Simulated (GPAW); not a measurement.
# Bands by layer and vacuum level of monolayer Nb2CS2, part 5 of 5

How far below the vacuum do the levels of monolayer Nb2CS2 lie, and where along the normal do they sit?

GPAW 26.7.0; DFT, LDA, PAW datasets of GPAW, plane waves, scalar-relativistic.

So far, work function, upper face (eV): step 3 (relaxation) 6.13; step 4 (bands by layer) 5.83; step 5 (core levels by total-energy differences) 5.83.

### Step 6. Before relaxation

System of this step: Nb2CS2. The cell holds 5 atoms: 2 S, 2 Nb and 1 C. Its edges and angles: a = 3.274 Å, b = 3.274 Å, c = 20.263 Å, α = 90.0°, β = 90.0°, γ = 120.0°. It derives from Nb2CS2. How the cell was made: sheets cut from a layered crystal; 1 sheet. Regions: L1, 1 atom (1 S); L2, 1 atom (1 Nb); L3, 1 atom (1 C); in, 1 atom (1 Nb); rest, 1 atom (1 S). Vacuum lies along c.

The unrelaxed cell shows how much of the result comes from relaxation.

The input, run.py:

```python
import json
import numpy as np
from ase import Atoms
from ase.parallel import paropen
from gpaw import GPAW, PW, FermiDirac, Mixer, MixerDif, setup_paths

atoms = Atoms(['S', 'Nb', 'C', 'Nb', 'S'],
              cell=[[3.274, 0.0, 0.0], [-1.637, 2.835367, 0.0], [0.0, 0.0, 20.262767]],
              scaled_positions=[[0.333333, 0.666667, 0.629863], [0.0, 0.0, 0.551107], [0.666667, 0.333333, 0.5], [0.333333, 0.666667, 0.448893], [0.0, 0.0, 0.370137]],
              pbc=(True, True, True))
params = dict(mode=PW(500),
              xc='LDA',
              kpts={'size': (12, 12, 1), 'gamma': True},
              occupations=FermiDirac(0.02),
              nbands=-8,
              maxiter=200,
              txt='gs.txt',
              mixer=Mixer(0.05, 8, 80))
atoms.calc = calc = GPAW(**params)
atoms.get_potential_energy()
ef = calc.get_fermi_level()
nk, ns = len(calc.get_ibz_k_points()), calc.get_number_of_spins()
out = dict(free=atoms.get_potential_energy(force_consistent=True), ef=ef, nel=calc.get_number_of_electrons(), cell=atoms.cell[:], frac=atoms.get_scaled_positions(wrap=False),
           eig=[[calc.get_eigenvalues(k, s) for k in range(nk)] for s in range(ns)], forces=atoms.get_forces(apply_constraint=False))
out['v'] = calc.get_electrostatic_potential().mean(axis=(0, 1))
out['site_potential'] = calc.get_atomic_electrostatic_potentials()
dos = calc.dos(shift_fermi_level=False)
e = ef + np.arange(-30, 12, 0.05)
out['e'], out['dos'] = e - ef, dos.raw_dos(e, width=0.12)
kpts = [[0.333333, 0.333333, 0.0], [0.316667, 0.316667, 0.0], [0.3, 0.3, 0.0], [0.283333, 0.283333, 0.0], ..., [0.35, 0.3, 0.0]]  # list cut here
bands = calc.fixed_density(kpts=kpts, symmetry='off', txt='bands.txt', convergence={'bands': -2})
out['band_e'] = [[bands.get_eigenvalues(k, s) for k in range(len(kpts))] for s in range(ns)]
bands.write('bands.gpw', mode='all')
with paropen('out.json', 'w') as f:
    json.dump(out, f, default=lambda a: a.tolist())
```

On the command line:

```sh
OMP_NUM_THREADS=1 mpirun -n 4 gpaw python run.py > run.log
```

Numbers of over 12 decimals in the logs are rounded to 6 here.

The program printed:

```text
__  _  _
 | _ |_)|_||  |
 |__||  | ||/\| - 26.7.0

units:  Angstrom and eV
cores:  4
OpenMP: True

Versions:

Paths:

Git-hashes:

OMP_NUM_THREADS: 1

Environment variables:
  GPAW_CPUPY:          False
  GPAW_DEBUG:          False
  GPAW_MPI_BACKEND:    cgpaw
  GPAW_MPI_OPTIONS:    None
  GPAW_NO_C_EXTENSION: False
  GPAW_NO_GPU_MPI:     False
  GPAW_TRACE:          False
  GPAW_USE_GPUS:       False

Input parameters:
  mode=PW(ecut=500.0),
  kpts=MonkhorstPack(size=(12, 12, 1), gamma=True),
  maxiter=200,
  mixer=Pulay(name='pulay', nmaxold=8, beta=0.05, weight=80, sigma=0.015, g_ss=None),
  nbands=-8,
  occupations=Occupations(name='fermi-dirac', width=0.02, fixmagmom=False),
  xc=XC(name='LDA')

Diagonalizing LCAO Hamiltonian
Converting LCAO to pw mode

         S

       Nb
         Nb C

       S

Atoms  # Å, Bohr magnetons
|   | symbol |         x |        y |         z |    initial magnetic moments |
|---|--------|-----------|----------|-----------|-----------------------------|
| 0 |      S | -0.000002 | 1.890246 | 12.762767 | ( 0.0000,  0.0000,  0.0000) |
| 1 |     Nb |  0.000000 | 0.000000 | 11.166953 | ( 0.0000,  0.0000,  0.0000) |
| 2 |      C |  1.637002 | 0.945121 | 10.131384 | ( 0.0000,  0.0000,  0.0000) |
| 3 |     Nb | -0.000002 | 1.890246 |  9.095814 | ( 0.0000,  0.0000,  0.0000) |
| 4 |      S |  0.000000 | 0.000000 |  7.500000 | ( 0.0000,  0.0000,  0.0000) |

Unit cell  # Å
| periodic |         x |        y |         z |   lengths |     angles |
|----------|-----------|----------|-----------|-----------|------------|
|      yes |  3.274000 | 0.000000 |  0.000000 |  3.274000 |  90.000000 |
|      yes | -1.637000 | 2.835367 |  0.000000 |  3.274000 |  90.000000 |
|      yes |  0.000000 | 0.000000 | 20.262767 | 20.262767 | 120.000002 |

Number of symmetries: 1
Symmetry operations  # r_c * U_cc + t_c -> r_c
|   | kind |            matrix            |
|---|------|------------------------------|
| 0 |  E   |  1, 0, 0,  0, 1, 0,  0, 0, 1 |

BZ-sampling:
  Number of BZ points: 144
  Number of IBZ points: 74

  Monkhorst-Pack size: [12, 12, 1]
  Monkhorst-Pack shift: [0.041667, 0.041667, 0.0]

K-points  # in reciprocal-cell coordinates
|     |                                coordinates |     weight |
|-----|--------------------------------------------|------------|
|   0 | ( -0.00000000,  -0.00000000,   0.00000000) | 0.00694444 |
|   1 | ( -0.00000000,   0.08333333,   0.00000000) | 0.01388889 |
|   2 | ( -0.00000000,   0.16666667,   0.00000000) | 0.01388889 |
|   3 | ( -0.00000000,   0.25000000,   0.00000000) | 0.01388889 |
|   4 | ( -0.00000000,   0.33333333,   0.00000000) | 0.01388889 |
|   5 | ( -0.00000000,   0.41666667,   0.00000000) | 0.01388889 |
|   6 | ( -0.00000000,   0.50000000,   0.00000000) | 0.00694444 |
|   7 | (  0.08333333,  -0.41666667,   0.00000000) | 0.01388889 |
|   8 | (  0.08333333,  -0.33333333,   0.00000000) | 0.01388889 |
|   9 | (  0.08333333,  -0.25000000,   0.00000000) | 0.01388889 |
| ... |                                            |            |
|  73 | (  0.50000000,   0.50000000,   0.00000000) | 0.00694444 |

Plane wave coefficients: 4842
Cutoff: 500.0 eV

Spin-components: 1 (collinear spins)
Bands:           29
Projectors:      27
Spin-degeneracy: 2
Datatype:        complex128

  Storage: CPU
  Wave functions: 161_756_896 bytes (40_439_224 per core)
  Projectors: 167_334_720 bytes (41_833_680 per core)

Parallelization:
  kpt:    4
  domain: 1
  band:   1

Density:
  Valence electrons: 42.0
  Components: 1
  Grid points: [ 18  18 105]
  Charge: 0.0  # |e|

Potential:
  Grid points: [ 18  18 105]

species:
  S:
    name:    Sulfur
    Z:       16.0
    valence: 6
    core:    10
    charge:  0.0  # [|e|]
    file:    S.LDA.gz
    compensation charges:
      type: gauss
      rc: 0.24  # [Å]
      lmax: 2
    cutoffs:
      filter: 1.77  # [Å]
      core: 1.66  # [Å]
    projectors
    | kind |    occ | energy [eV] | rcut [Å] |
    |------|--------|-------------|----------|
    |   3s |  2.000 |     -17.278 |    0.974 |
    |   3p |  4.000 |      -7.106 |    0.979 |
    |    s |        |       9.933 |    0.974 |
    |    p |        |      20.105 |    0.979 |
    |    d |        |       0.000 |    0.900 |

    Using partial waves for S as LCAO basis

  Nb:
    name:    Niobium
    Z:       41.0
    valence: 13
    core:    28
    charge:  0.0  # [|e|]
    file:    Nb.LDA.gz
    compensation charges:
      type: gauss
      rc: 0.40  # [Å]
      lmax: 2
    cutoffs:
      filter: 2.35  # [Å]
      core: 1.51  # [Å]
    projectors
    | kind |    occ | energy [eV] | rcut [Å] |
    |------|--------|-------------|----------|
    |   4s |  2.000 |     -58.430 |    1.323 |
    |   5s |  1.000 |      -4.193 |    1.323 |
    |   4p |  6.000 |     -34.616 |    1.323 |
    |   5p |  0.000 |      -1.221 |    1.323 |
    |   4d |  4.000 |      -3.208 |    1.244 |
    |    d |        |      24.003 |    1.244 |

    Using partial waves for Nb as LCAO basis

  C:
    name:    Carbon
    Z:       6.0
    valence: 4
    core:    2
    charge:  0.0  # [|e|]
    file:    C.LDA.gz
    compensation charges:
      type: gauss
      rc: 0.20  # [Å]
      lmax: 2
    cutoffs:
      filter: 1.14  # [Å]
      core: 1.14  # [Å]
    projectors
    | kind |    occ | energy [eV] | rcut [Å] |
    |------|--------|-------------|----------|
    |   2s |  2.000 |     -13.639 |    0.635 |
    |   2p |  2.000 |      -5.414 |    0.635 |
    |    s |        |      13.573 |    0.635 |
    |    p |        |      21.797 |    0.635 |
    |    d |        |       0.000 |    0.635 |

    Using partial waves for C as LCAO basis

Reference energy: -230259.030542  # eV

eigensolver:
  PPCG
  Converge bands: occupied
  niter=2

density mixing:
  Pulay-Mixer
  Linear mixing parameters: 0.05
  Old densities: 8
  Fourier metric: weight=80, sigma=0.015

occupation numbers:
  Fermi-Dirac:
    width: 0.0200  # eV

poisson solver:
  ecut: 4000.0  # eV

xc functional:
  name: None

Initialization done in: 2.038 s

convergence criteria:
- Maximum [total energy] change in last 3 cyles: 0.0005 eV / valence electron
- Maximum integral of absolute [dens]ity change: 0.0001 electrons / valence electron
- Maximum integral of absolute [eigenst]ate change: 4e-08 eV^2 / valence electron
maximum number of iterations: 200

SCF iterations
|iter     |     time |      energy | eigst |  dens |
|---------|----------|-------------|-------|-------|
|iter:   1|       0s |  -52.413348 | +0.27 |       |
|iter:   2|       4s |  -50.818676 | -1.24 | -0.88 |
|iter:   3|       8s |  -46.969275 | -0.23 | -0.95 |
|iter:   4|      13s |  -46.945799 | -1.91 | -1.42 |
|iter:   5|      17s |  -46.863689 | -2.43 | -1.45 |
|iter:   6|      21s |  -46.807349 | -2.20 | -1.57 |
|iter:   7|      25s |  -46.800549 | -3.12 | -1.89 |
|iter:   8|      30s |  -46.795911c| -3.01 | -1.98 |
|iter:   9|      34s |  -46.794499c| -4.40 | -2.53 |
|iter:  10|      38s |  -46.792714c| -3.68 | -2.64 |
|iter:  11|      42s |  -46.792412c| -4.36 | -2.96 |
|iter:  12|      47s |  -46.792404c| -5.63 | -3.48 |
|iter:  13|      51s |  -46.792406c| -6.04 | -3.56 |
|iter:  14|      55s |  -46.792405c| -6.58 | -3.93 |
|iter:  15|      57s |  -46.792404c| -7.45c| -4.15c|

Converged in 15 steps
SCF loop duration: 61.211 s (4.081 s/step)
Energy contributions relative to reference atoms: (reference = -230259.030542)

Energy contributions:
  Kinetic:          41.698467
  Coulomb:         -49.047845
  Zero:             -0.258469
  External:          0.000000
  Xc:              -39.183471
  Entropy:          -0.002173
  Spinorbit:         0.000000
  ----------------------------
  Free energy:     -46.793491
  Extrapolated:    -46.792404

dipole moment: (-15.507440, -17.020690, 0.000013)  # |e|*Ang

Fermi level: -0.034
Eigenvalues  # (at kpt = [-0.000, -0.000, 0.000])
| band index |      eig [eV] | occ [0-2] |
|------------|---------------|-----------|
|          0 |       -55.109 |     2.000 |
|        ... |               |           |
|         12 |        -5.388 |     2.000 |
|         13 |        -5.388 |     2.000 |
|         14 |        -3.009 |     2.000 |
|         15 |        -1.876 |     2.000 |
|         16 |        -1.876 |     2.000 |
|         17 |        -1.593 |     2.000 |
|         18 |        -1.246 |     2.000 |
|         19 |        -1.246 |     2.000 |
|         20 |         0.176 |     0.000 |
|         21 |         0.176 |     0.000 |
|         22 |         0.736 |     0.000 |
|         23 |         2.268 |     0.000 |
|         24 |         2.268 |     0.000 |
|         25 |         2.402 |     0.000 |
|         26 |         3.412 |     0.000 |
|         27 |         3.412 |     0.000 |
|         28 |         5.176 |     0.000 |

No gap
No difference between direct/indirect transitions

Forces  # eV/Ang
|        x |        y |        z |
|----------|----------|----------|
|  0.00001 | -0.00001 |  0.51911 |  # S    0
|  0.00002 | -0.00001 |  3.01255 |  # Nb   1
| -0.00005 |  0.00003 |  0.00000 |  # C    2
|  0.00002 | -0.00002 | -3.01255 |  # Nb   3
| -0.00000 |  0.00000 | -0.51911 |  # S    4

Force computation time: 0.352  # s

timing:  # [seconds]
  Total:  111.704  # ━━━━━━━━━━━━━━━━━━━━━━━━━━━━━━━━━━━━━━━━━━━━━━━━━━━━━━━━
  Init:     1.718  # ━
  SCF:     61.211  # ━━━━━━━━━━━━━━━━━━━━━━━━━━━━━━╸
  Forces:   0.352  #

Max RSS: 355.113  # MiB
```

The job ended after 1.9 min (4 MPI ranks of Arm Neoverse V2, shared host).

Numbers from this step:

```
free energy               : -46.79 eV
Fermi energy              : -0.03359 eV
work function, upper face : 6.167 eV
work function, lower face : 6.167 eV
DOS at the Fermi level    : 1.467 states/eV/cell
```

A(k,E), total over k along the path and E. Zero: Fermi level.

Values in eV⁻¹, 12 rows by 16 columns, each cell a mean:
```
1.8 1.9 2.0 2.5 3.5 2.5 1.7 2.1 2.6 2.6 2.7 2.3 2.6 2.0 1.9 1.8
0.2 1.0 1.0 1.1 0.8 0.9 1.7 1.3 0.7 0.7 1.1 1.4 1.8 1.7 0.7 0.2
1.8 0.4 0.2 0.1 0.5 1.1 1.2 1.2 1.2 1.3 1.1 0.7 0.2 0.4 1.5 2.0
1.2 1.8 1.7 1.4 1.2 1.7 2.0 1.9 1.0 0.5 0.2 0.1 0.1 0.1 0.6 1.0
0.1 0.1 0.5 0.9 1.7 1.5 1.7 1.5 1.8 1.2 0.9 1.0 1.0 1.0 0.6 0.1
0.2 0.5 1.5 2.1 2.5 3.1 3.4 3.3 3.1 3.0 2.7 2.8 2.8 1.8 0.5 0.2
3.4 2.9 2.4 2.0 1.9 1.9 1.2 1.6 1.8 1.4 1.6 0.8 0.6 1.4 2.7 3.3
1.8 2.0 1.2 1.3 1.2 0.2 0.2 0.2 0.7 1.4 0.9 2.1 2.8 3.0 2.7 1.9
2.5 2.4 3.0 2.1 0.8 0.2 0.2 0.2 0.4 1.7 3.2 2.7 2.0 1.5 1.7 2.5
1.6 1.7 1.4 1.8 2.0 1.9 1.9 1.9 1.9 1.7 0.9 0.3 0.4 0.8 1.4 1.6
0.1 0.1 0.1 0.1 0.5 1.0 1.0 1.0 0.9 0.3 0.4 1.0 1.0 1.0 0.6 0.1
0.0 0.0 0.0 0.0 0.0 0.1 0.1 0.1 0.1 0.0 0.0 0.1 0.1 0.1 0.0 0.0
```
Columns: k along the path (Å⁻¹) from 0 to 3.03; rows upwards: E (eV) from -7.7 to 3.24.

Peaks of A(k,E) at the labelled points: for each region the eleven nearest the zero at most, each over 6 % of that point's highest, and the highest may be left out; weight and spread sum the levels within three half widths or 0.3 eV, so near peaks share levels. Peaks of the spectral function, the first 40 of 74 rows:

| point | weight on | E (eV) | A (1/eV) | weight near the peak | rms spread of levels (eV) |
| --- | --- | --- | --- | --- | --- |
| K | total | -5.06 | 6.996 | 3 | 0.129 |
| K | total | -4.76 | 5.812 | 4 | 0.165 |
| K | total | -3.12 | 11.03 | 5 | 0.092 |
| K | total | -2.96 | 8.671 | 5 | 0.092 |
| K | total | 0.6 | 7.008 | 3 | 0.092 |
| K | total | 3.14 | 6.413 | 2 | 0 |
| K | top | -5.06 | 1.344 | 0.789 | 0.136 |
| K | top | -4.74 | 2.367 | 0.868 | 0.048 |
| K | top | -3.12 | 3.724 | 1.817 | 0.093 |
| K | top | -2.96 | 3.425 | 1.817 | 0.093 |
| K | top | 0.6 | 1.668 | 0.758 | 0.096 |
| K | top | 0.76 | 1.275 | 0.758 | 0.096 |
| K | top | 3.14 | 1.759 | 0.546 | 0 |
| K | middle | -5.06 | 4.309 | 1.421 | 0.068 |
| K | middle | -3.12 | 3.581 | 1.366 | 0.079 |
| K | middle | 0.58 | 3.684 | 1.484 | 0.087 |
| K | middle | 3.14 | 2.896 | 0.908 | 0 |
| Γ | total | -6.56 | 3.212 | 1 | 0 |
| Γ | total | -5.36 | 6.393 | 2 | 0 |
| Γ | total | -2.98 | 3.287 | 1 | 0 |
| Γ | total | -1.84 | 6.938 | 3 | 0.133 |
| Γ | total | -1.56 | 4.436 | 3 | 0.133 |
| Γ | total | -1.22 | 6.811 | 2 | 0 |
| Γ | total | 0.22 | 6.489 | 2 | 0 |
| Γ | total | 0.76 | 3.434 | 1 | 0 |
| Γ | total | 2.32 | 7.598 | 3 | 0.063 |
| Γ | top | -6.56 | 0.731 | 0.228 | 0 |
| Γ | top | -5.36 | 0.771 | 0.239 | 0 |
| Γ | top | -2.98 | 1.442 | 0.443 | 0 |
| Γ | top | -1.84 | 2.61 | 1.164 | 0.135 |
| Γ | top | -1.56 | 1.711 | 1.164 | 0.135 |
| Γ | top | -1.22 | 1.771 | 0.5 | 0 |
| Γ | top | 0.22 | 2.784 | 0.867 | 0 |
| Γ | top | 0.76 | 0.952 | 0.266 | 0 |
| Γ | top | 2.3 | 2.35 | 0.87 | 0.058 |
| Γ | middle | -6.56 | 1.75 | 0.543 | 0 |
| Γ | middle | -5.36 | 4.85 | 1.522 | 0 |
| Γ | middle | -2.98 | 0.403 | 0.115 | 0 |
| Γ | middle | -1.84 | 1.717 | 0.672 | 0.126 |
| Γ | middle | -1.56 | 1.013 | 0.672 | 0.126 |

The planar mean, electrostatic potential oscillates, so the rows of the table below give means over windows of 1.54 Å about each position, cut where the curve ends. Its maxima inside the range that stand out by 2 % of the span (Å: eV): 8.2: -5.05, 9.7: -11.5, 10.5: -11.5, 12.1: -5.05. Its minima: 7.5: -17.1, 9.1: -21.1, 10.1: -13.8, 11.2: -21.1, 12.7: -17.1.

From the Fermi level. The planar mean, electrostatic potential by z; means over each step:

| z (Å) | planar mean, electrostatic potential (eV) |
| --- | --- |
| 0.77 | 6.17 |
| 2.31 | 6.17 |
| 3.85 | 6.17 |
| 5.39 | 6.02 |
| 6.93 | -4.16 |
| 8.47 | -12.0 |
| 10.01 | -13.6 |
| 11.55 | -13.1 |
| 13.09 | -6.64 |
| 14.63 | 5.85 |
| 16.17 | 6.16 |
| 17.71 | 6.17 |
| 19.25 | 6.17 |

The DOS has structure finer than the step of the table below, so its rows give means over 0.5 eV, whole bins alone (the curve runs from -14.9 to 3.1 eV). Peaks (eV: height): -12.20: 4.56, -10.90: 5.55, -5.50: 3.91, -4.80: 4.55, -4.40: 5.45, -2.20: 5.47, 2.80: 8.87.

DOS against E, zero at the Fermi level; means over each step:

E (eV), DOS (states/eV/cell) and a bar:
```
    -14.5       0.00 
    -14.0       0.01 
    -13.5       0.41 ###
    -13.0       1.24 ########
    -12.5       2.80 ##################
    -12.0       3.46 ######################
    -11.5       0.09 #
    -11.0       2.93 ##################
    -10.5       1.06 #######
    -10.0       0.00 
     -9.5       0.00 
     -9.0       0.00 
     -8.5       0.00 
     -8.0       0.00 
     -7.5       0.00 
     -7.0       0.01 
     -6.5       0.73 #####
     -6.0       1.60 ##########
     -5.5       2.66 #################
     -5.0       3.76 ########################
     -4.5       4.48 ############################
     -4.0       3.79 ########################
     -3.5       3.04 ###################
     -3.0       3.10 ###################
     -2.5       4.63 #############################
     -2.0       4.77 ##############################
     -1.5       3.17 ####################
     -1.0       2.12 #############
     -0.5       1.47 #########
      0.0       1.40 #########
      0.5       1.57 ##########
      1.0       1.41 #########
      1.5       1.92 ############
      2.0       2.23 ##############
      2.5       2.16 ##############
```

The two runs compared:

| quantity | this run | base run | difference |
| --- | --- | --- | --- |
| work function, upper face (eV) | 6.1672 | 5.8343 | 0.333 |
| work function, lower face (eV) | 6.1672 | 5.8343 | 0.333 |
| DOS at the Fermi level (states/eV/cell) | 1.467 | 2.492 | -1.02 |

One result that differs is the work function, upper face, 6.17 eV against 5.83 eV.

### Step 7. Summary of results

| Item | Value |
| --- | --- |
| work function | 5.83 eV |

What this shows: The Fermi level of monolayer Nb2CS2 lies 5.83 eV below the vacuum. With the starting positions, the work function moves from 5.83 to 6.17 eV. The run has no spin polarisation and ends without a clear gap; magnetic or distorted states weren't searched for. The k-mesh is coarse for a metal, so the DOS at the Fermi level and fine peaks carry mesh artefacts. The in-plane lattice is the parent's, not this functional's own. Small or evenly spaced maxima in the DOS and spectra can be ripples of the k-mesh.

[Logs are printed without paths, hosts, clocks, repeated set-up lines and the standing remarks that a program may print on its own settings, such as how far it seeks lower states.]

[Hosts, paths, dates, database ids (printed as entryN), source tags and the programs' standing remarks are cut or masked in the printed files.]

[Maps of the electrostatic potential energy from the unnamed code leave out the sawtooth potential of an applied field or a dipole correction, so their vacuum need not be flat; work functions include it.]
